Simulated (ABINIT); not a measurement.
# Completion of the band sum in GW: Selenium (P3_121, 3 atoms a cell)

Can a closure trick stand in for empty bands in GW on Selenium (P3_121, 3 atoms a cell)?

Main program and level: ABINIT 10.8.3; PBE and many-body steps on it, plane waves.

**1. The starting structure**

Symmetry: P3_121, No. 152, trigonal system. Conventional cell: a = 4.366 Å, b = 4.366 Å, c = 4.954 Å, α = 90.00°, β = 90.00°, γ = 120.00°. Se has 2 Se at 2.37 Å nearest.

Coordinates:

```cif
data_structure
_symmetry_space_group_name_H-M 'P 1'
_symmetry_Int_Tables_number 1
_cell_length_a 4.3662
_cell_length_b 4.3662
_cell_length_c 4.9536
_cell_angle_alpha 90.000
_cell_angle_beta 90.000
_cell_angle_gamma 120.000
_cell_volume 81.78
loop_
_atom_site_label
_atom_site_type_symbol
_atom_site_fract_x
_atom_site_fract_y
_atom_site_fract_z
_atom_site_occupancy
Se1 Se 0.22540 0.00000 0.33333 1
Se2 Se 0.00000 0.22540 0.66667 1
Se3 Se 0.77460 0.77460 0.00000 1
```

The cell and positions come from the Crystallography Open Database and are kept as given unless a step says otherwise.

**2. Empty states on the mesh, 3×3×2 mesh, 149 bands**

This step: ABINIT 10.8.3; DFT, PBE, plane waves, norm-conserving pseudopotentials.

The sums over transitions need many empty states on a uniform mesh; this step solves for them.

The input, run.abi:

```
acell 3*1.0 Angstrom
rprim 
  4.366199999998 0.000000000000 0.000000000000
  -2.183099999999 3.781240118002 0.000000000000
  0.000000000000 0.000000000000 4.953600000000
ntypat 1
znucl 34
natom 3
typat 1 1 1
xred 
  0.225400000000 -0.000000000000 0.333333333333
  -0.000000000000 0.225400000000 0.666666666667
  0.774600000000 0.774600000000 0.000000000000
pp_dirpath "pseudos"
pseudos "Se.upf"
ecut 39
ngkpt 3 3 2
nshiftk 1
shiftk 0 0 0
kptopt 1
chksymbreak 0
iscf -2
irdden 1
istwfk *1
nband 149
nbdbuf 12
tolwfr 1e-09
nstep 60
prtvol 0
indata_prefix "in"
outdata_prefix "out"
tmpdata_prefix "tmp"
```

Run with:

```bash
> OMP_NUM_THREADS=1 mpirun -n 4 abinit run.abi > log
```

Numbers of over 12 decimals in the logs are rounded to 6 here.

What it wrote:

```text
.Version 10.8.3 of ABINIT. v10.8.2 released Aug 2026.

 Symmetries : space group P3_1 2 1 (#152); Bravais hP (primitive hexag.)
[... echo of the input left out ...]
== DATASET  1 ==================================================================
-   mpi_nproc: 4, omp_nthreads: 1 (-1 if OMP is not activated)

--- !DatasetInfo
iteration_state: {dtset: 1, }
dimensions: {natom: 3, nkpt: 6, mband: 149, nsppol: 1, nspinor: 1, nspden: 1, mpw: 6441, }
cutoff_energies: {ecut:  39.0, pawecutdg:  -1.0, }
[...]
2.39309    2.42387    2.42387    2.44494    2.49535    2.49618    2.49618    2.52177
   2.56902    2.57747    2.58605    2.58605    2.62303    2.64397    2.64397    2.65540
   2.65540    2.67355    2.67358    2.69606    2.69674
 prteigrs : prtvol=0 or 1, do not print more k-points.

== END DATASET(S) ==============================================================
================================================================================

 -outvars: echo values of variables after computation  --------
            nband         149
             nkpt           6
          spgroup         152
 [... the other variables as echoed above ...]

 Calculation completed.
```

It took 63 s on 4 MPI ranks of Intel Xeon 6975P-C (Granite Rapids), shared host; peak memory 0.42 GiB.

This step gave:

```yaml
gap: 1.235 eV
k_of_the_valence_top: 0.3333, 0.3333, 0.5
k_of_the_conduction_bottom: 0.3333, 0.3333, 0.5
least_direct_gap: 1.235 eV
k_points_computed: 6
lowest_point_of_the_top_converged_band_above_the_valence_top: 64.2006 eV
```

On this mesh the gap is 1.235 eV.

The density comes from a self-consistent run that is not shown.

**3. Screening, 3×3×2 mesh, 137 bands, screening to 152.4 eV**

The RPA dielectric matrix is built and inverted for each q.

This step: RPA screening on PBE, plane waves, norm-conserving pseudopotentials.

Edit run.abi of step 2 so:

```diff
@@ -21,10 +21,11 @@
 chksymbreak 0
-iscf -2
-irdden 1
 istwfk *1
-nband 149
-nbdbuf 12
-tolwfr 1e-09
-nstep 60
-prtvol 0
+occopt 1
+irdwfk 1
+optdriver 3
+nband 137
+ecuteps 5.6
+inclvkb 2
+awtr 1
+symchi 1
 indata_prefix "in"
```

What it wrote:

```text
.Version 10.8.3 of ABINIT. v10.8.2 released Aug 2026.

 Symmetries : space group P3_1 2 1 (#152); Bravais hP (primitive hexag.)
[... echo of the input left out ...]
== DATASET  1 ==================================================================
-   mpi_nproc: 4, omp_nthreads: 1 (-1 if OMP is not activated)

--- !DatasetInfo
iteration_state: {dtset: 1, }
dimensions: {natom: 3, nkpt: 6, mband: 137, nsppol: 1, nspinor: 1, nspden: 1, mpw: 6441, }
cutoff_energies: {ecut:  39.0, pawecutdg:  -1.0, }
electrons: {nelect:   4.80000000E+01, charge:   0.00000000E+00, occopt:   1.00000000E+00, tsmear:   1.00000000E-02, }

 SCREENING: Calculation of the susceptibility and dielectric matrices

 Based on a program developped by R.W. Godby, V. Olevano, G. Onida, and L. Reining.
 Incorporated in ABINIT by V. Olevano, G.-M. Rignanese, and M. Torrent.
.Using double precision arithmetic ; gwpc =  8

[... cell and pseudopotentials left out ...]
--------------------------------------------------------------------------------

 ==== K-mesh for the wavefunctions ====
 Number of points in the irreducible wedge :     6
[... list of points left out ...]
 Together with  6 symmetry operations and time-reversal symmetry
 yields    18 points in the full Brillouin Zone.

 ==== Q-mesh for the screening function ====
 Number of points in the irreducible wedge :     6
[... list of points left out ...]
 Together with  6 symmetry operations and time-reversal symmetry
 yields    18 points in the full Brillouin Zone.

 setmesh: FFT mesh size selected  =    32x   32x   45
          total number of points  =        46080

 vcoul_init : cutoff-mode = AUXILIARY_FUNCTION
 q-points for optical limit:   1
     1)      0.000010    0.000020    0.000030

- screening: taking advantage of time-reversal symmetry
- Maximum band index for partially occupied states nbvw = 24
- Remaining bands to be divided among processors   nbcw = 113
- Number of bands treated by each node ~28

 Number of electrons calculated from density =   48.0000; Expected =   48.0000
 average of density, n =  0.086973
 r_s =    1.4002
 omega_plasma =   28.4478 [eV]

 calculating chi0 at frequencies [eV] :
  1    0.000000E+00    0.000000E+00
  2    0.000000E+00    2.844779E+01

--------------------------------------------------------------------------------
  q-point number  1        q = ( 0.000000, 0.000000, 0.000000) [r.l.u.]
--------------------------------------------------------------------------------
[... chi0 elements left out ...]
 For q-point:  0.000010 0.000020 0.000030
  dielectric constant =  16.1608
  dielectric constant without local fields =  18.3683

  Average fulfillment of the sum rule on Im[epsilon] for q-point    1 :     51.99  [%]
[... wings left out ...]
  q-point number  2        q = ( 0.333333, 0.000000, 0.000000) [r.l.u.]
--------------------------------------------------------------------------------
[... chi0 elements left out ...]
  Average fulfillment of the sum rule on Im[epsilon] for q-point    2 :     57.45  [%]

 [... 4 further q-points ...]
```

Run time: 68 s. Hardware: 4 MPI ranks; peak memory 1.4 GiB; 4.4 min of CPU time.

This step gave:

| Quantity | Value |
| --- | --- |
| ε∞ with local fields, on this mesh, along the program's q direction | 16.16 |
| the same without local fields | 18.37 |
| plasma frequency | 28.45 eV |
| plane waves in the screening matrix | 363 |

Local fields lower ε∞ by 12 %. On a Γ-centred mesh this coarse the value itself is usually too large, while a short band sum pulls it down.

**4. 137 bands**

The self-energy is evaluated for the states that the input lists, and the levels follow from it, in one-shot runs by the linearised quasiparticle equation.

This step: G0W0 on PBE, plane waves, norm-conserving pseudopotentials.

Edit run.abi of step 3 so:

```diff
@@ -24,8 +24,17 @@
 irdwfk 1
-optdriver 3
+optdriver 4
 nband 137
+gwcalctyp 0
+ecutsigx 39
+symsigma 1
+nkptgw 2
+kptgw 
+  0.3333333333 0.3333333333 0.5000000000
+  0.0000000000 0.0000000000 0.0000000000
+bdgw 
+  23 27
+  22 26
 ecuteps 5.6
-inclvkb 2
-awtr 1
-symchi 1
+irdscr 1
+ppmodel 1
 indata_prefix "in"
```

What it wrote:

```text
.Version 10.8.3 of ABINIT. v10.8.2 released Aug 2026.

 Symmetries : space group P3_1 2 1 (#152); Bravais hP (primitive hexag.)
[... echo of the input left out ...]
== DATASET  1 ==================================================================
-   mpi_nproc: 4, omp_nthreads: 1 (-1 if OMP is not activated)

--- !DatasetInfo
iteration_state: {dtset: 1, }
dimensions: {natom: 3, nkpt: 6, mband: 137, nsppol: 1, nspinor: 1, nspden: 1, mpw: 6441, }
cutoff_energies: {ecut:  39.0, pawecutdg:  -1.0, }
electrons: {nelect:   4.80000000E+01, charge:   0.00000000E+00, occopt:   1.00000000E+00, tsmear:   1.00000000E-02, }

 SIGMA: Calculation of the GW corrections

 Based on a program developped by R.W. Godby, V. Olevano, G. Onida, and L. Reining.
 Incorporated in ABINIT by V. Olevano, G.-M. Rignanese, and M. Torrent.
.Using double precision arithmetic ; gwpc =  8

[... cell and pseudopotentials left out ...]
--------------------------------------------------------------------------------

 ==== K-mesh for the wavefunctions ====
 Number of points in the irreducible wedge :     6
[... list of points left out ...]
 Together with  6 symmetry operations and time-reversal symmetry
 yields    18 points in the full Brillouin Zone.

 ==== Q-mesh for screening function ====
 Number of points in the irreducible wedge :     6
[... list of points left out ...]
 Together with  6 symmetry operations and time-reversal symmetry
 yields    18 points in the full Brillouin Zone.

 vcoul_init : cutoff-mode = AUXILIARY_FUNCTION
 q-points for optical limit:   1
     1)      0.000010    0.000020    0.000030
 setmesh: FFT mesh size selected  =    45x   45x   54
          total number of points  =       109350

 Number of electrons calculated from density =   48.0000; Expected =   48.0000
 average of density, n =  0.086973
 r_s =    1.4002
 omega_plasma =   28.4478 [eV]

 === KS Band Gaps ===
  >>>> For spin  1
   Minimum direct gap =   1.2349 [eV], located at k-point      :   0.3333  0.3333  0.5000
   Fundamental gap    =   1.2349 [eV], Top of valence bands at :   0.3333  0.3333  0.5000
                                       Bottom of conduction at :   0.3333  0.3333  0.5000
 SIGMA fundamental parameters:
 PLASMON POLE MODEL  1
 number of plane-waves for SigmaX                 6441
 number of plane-waves for SigmaC and W            363
 number of plane-waves for wavefunctions          6441
 number of bands                                   137
 number of independent spin polarizations            1
 number of spinorial components                      1
 number of k-points in IBZ                           6
 number of q-points in IBZ                           6
 number of symmetry operations                       6
 number of k-points in BZ                           18
 number of q-points in BZ                           18
 number of frequencies for dSigma/dE                 9
 frequency step for dSigma/dE [eV]                0.25
 number of omega for Sigma on real axis              0
 max omega for Sigma on real axis  [eV]           0.00
 zcut for avoiding poles [eV]                     0.10

 EPSILON^-1 parameters (SCR file):
 dimension of the eps^-1 matrix on file            363
 dimension of the eps^-1 matrix used               363
 number of plane-waves for wavefunctions          6441
 number of bands                                   137
 number of q-points in IBZ                           6
 number of frequencies                               2
 number of real frequencies                          1
 number of imag frequencies                          1

 matrix elements of self-energy operator (all in [eV])

 Perturbative Calculation

--- !SelfEnergy_ee
iteration_state: {dtset: 1, }
kpoint     : [   0.333,    0.333,    0.500, ]
spin       : 1
KS_gap     :    1.235
QP_gap     :    1.999
Delta_QP_KS:    0.764
data: !SigmaeeData |
     Band     E0 <VxcDFT>   SigX SigC(E0)      Z dSigC/dE  Sig(E)    E-E0       E
       23   2.802 -14.046 -17.255   1.957   0.778  -0.285 -15.021  -0.975   1.827
       24   2.802 -14.046 -17.255   1.957   0.778  -0.285 -15.021  -0.975   1.827
       25   4.037 -13.572 -10.519  -3.321   0.783  -0.277 -13.783  -0.210   3.826
       26   5.714 -13.608 -10.264  -3.593   0.779  -0.283 -13.802  -0.195   5.519
       27   5.714 -13.608 -10.264  -3.593   0.779  -0.283 -13.802  -0.195   5.519

--- !SelfEnergy_ee
iteration_state: {dtset: 1, }
kpoint     : [   0.000,    0.000,    0.000, ]
spin       : 1
KS_gap     :    2.275
QP_gap     :    3.112
Delta_QP_KS:    0.837
data: !SigmaeeData |
     Band     E0 <VxcDFT>   SigX SigC(E0)      Z dSigC/dE  Sig(E)    E-E0       E
       22   0.979 -12.735 -16.797   2.790   0.766  -0.305 -13.710  -0.975   0.004
       23   0.979 -12.735 -16.797   2.790   0.766  -0.305 -13.710  -0.975   0.004
       24   2.611 -13.614 -17.463   2.482   0.773  -0.293 -14.671  -1.057   1.554
       25   4.887 -13.552 -10.363  -3.472   0.781  -0.280 -13.773  -0.221   4.666
       26   4.887 -13.552 -10.363  -3.472   0.781  -0.280 -13.773  -0.221   4.666

== END DATASET(S) ==============================================================
================================================================================

 -outvars: echo values of variables after computation  --------
           etotal      0.0000000000E+00
            nband         137
             nkpt           6
          spgroup         152
 [... the other variables as echoed above ...]

 Calculation completed.
```

Elapsed: 19 s, on 4 MPI ranks; peak memory 1.2 GiB.

Numbers from this step:

| Item | Value |
| --- | --- |
| G0W0 gap on the points computed | 1.999 eV |
| starting gap on the mesh | 1.235 eV |
| k of the valence top | 0.3333, 0.3333, 0.5 |
| k of the conduction bottom | 0.3333, 0.3333, 0.5 |
| Z at the valence top | 0.778 |
| Z at the conduction bottom | 0.783 |
| least direct G0W0 gap on the computed points | 1.999 eV |

The gap on the mesh goes from 1.23 eV to 2.00 eV, a correction of +0.76 eV.

**5. Screening, 3×3×2 mesh, 34 bands, screening to 152.4 eV**

This step: RPA screening on PBE, plane waves, norm-conserving pseudopotentials.

Edit run.abi of step 4 so:

```diff
@@ -24,17 +24,8 @@
 irdwfk 1
-optdriver 4
-nband 137
-gwcalctyp 0
-ecutsigx 39
-symsigma 1
-nkptgw 2
-kptgw 
-  0.3333333333 0.3333333333 0.5000000000
-  0.0000000000 0.0000000000 0.0000000000
-bdgw 
-  23 27
-  22 26
+optdriver 3
+nband 34
 ecuteps 5.6
-irdscr 1
-ppmodel 1
+inclvkb 2
+awtr 1
+symchi 1
 indata_prefix "in"
```

What it wrote:

```text
.Version 10.8.3 of ABINIT. v10.8.2 released Aug 2026.

 Symmetries : space group P3_1 2 1 (#152); Bravais hP (primitive hexag.)
[... echo of the input left out ...]
== DATASET  1 ==================================================================
-   mpi_nproc: 4, omp_nthreads: 1 (-1 if OMP is not activated)

--- !DatasetInfo
iteration_state: {dtset: 1, }
dimensions: {natom: 3, nkpt: 6, mband: 34, nsppol: 1, nspinor: 1, nspden: 1, mpw: 6441, }
cutoff_energies: {ecut:  39.0, pawecutdg:  -1.0, }
electrons: {nelect:   4.80000000E+01, charge:   0.00000000E+00, occopt:   1.00000000E+00, tsmear:   1.00000000E-02, }

 SCREENING: Calculation of the susceptibility and dielectric matrices

 Based on a program developped by R.W. Godby, V. Olevano, G. Onida, and L. Reining.
 Incorporated in ABINIT by V. Olevano, G.-M. Rignanese, and M. Torrent.
.Using double precision arithmetic ; gwpc =  8

[... cell and pseudopotentials left out ...]
--------------------------------------------------------------------------------

 ==== K-mesh for the wavefunctions ====
 Number of points in the irreducible wedge :     6
[... list of points left out ...]
 Together with  6 symmetry operations and time-reversal symmetry
 yields    18 points in the full Brillouin Zone.

 ==== Q-mesh for the screening function ====
 Number of points in the irreducible wedge :     6
[... list of points left out ...]
 Together with  6 symmetry operations and time-reversal symmetry
 yields    18 points in the full Brillouin Zone.

 setmesh: FFT mesh size selected  =    32x   32x   45
          total number of points  =        46080

 vcoul_init : cutoff-mode = AUXILIARY_FUNCTION
 q-points for optical limit:   1
     1)      0.000010    0.000020    0.000030

- screening: taking advantage of time-reversal symmetry
- Maximum band index for partially occupied states nbvw = 24
- Remaining bands to be divided among processors   nbcw = 10
- Number of bands treated by each node ~2

 Number of electrons calculated from density =   48.0000; Expected =   48.0000
 average of density, n =  0.086973
 r_s =    1.4002
 omega_plasma =   28.4478 [eV]

 calculating chi0 at frequencies [eV] :
  1    0.000000E+00    0.000000E+00
  2    0.000000E+00    2.844779E+01

--------------------------------------------------------------------------------
  q-point number  1        q = ( 0.000000, 0.000000, 0.000000) [r.l.u.]
--------------------------------------------------------------------------------
[... chi0 elements left out ...]
 For q-point:  0.000010 0.000020 0.000030
  dielectric constant =  15.9278
  dielectric constant without local fields =  18.2155

  Average fulfillment of the sum rule on Im[epsilon] for q-point    1 :     11.69  [%]
[... wings left out ...]
  q-point number  2        q = ( 0.333333, 0.000000, 0.000000) [r.l.u.]
--------------------------------------------------------------------------------
[... chi0 elements left out ...]
  Average fulfillment of the sum rule on Im[epsilon] for q-point    2 :     21.79  [%]

 [... 4 further q-points ...]
```

Wall time 8.5 s (4 MPI ranks); peak memory 0.91 GiB; 33 s of CPU time.

Numbers from this step:

```
ε∞ with local fields, on this mesh, along the program's q direction : 15.93
the same without local fields                                       : 18.22
plasma frequency                                                    : 28.45 eV
plane waves in the screening matrix                                 : 363
```

[end of part 1 of 2]

[Paths, hosts, dates, memory and timing lines, banners, echoed tables and standing remarks are left out of the program output.]

[Logs are printed without paths, hosts, clocks, repeated set-up lines and the standing remarks that a program may print on its own settings, such as how far it seeks lower states.]

[Runs of the session that timed out or met a known fault of the program may be left out.]

[Hosts, paths, dates, database ids (printed as entryN), source tags and the programs' standing remarks are cut or masked in the printed files.]

[G0W0 gaps are taken among the corrected bands and points alone; a level outside them can change the order at an edge.]

[Where the unnamed code stands beside ABINIT at settings called matched, ABINIT's density can come from a denser mesh and the files from another edition; pairs whose starting gaps differed by over 0.03 eV were left out, so agreement reads better than it is.]
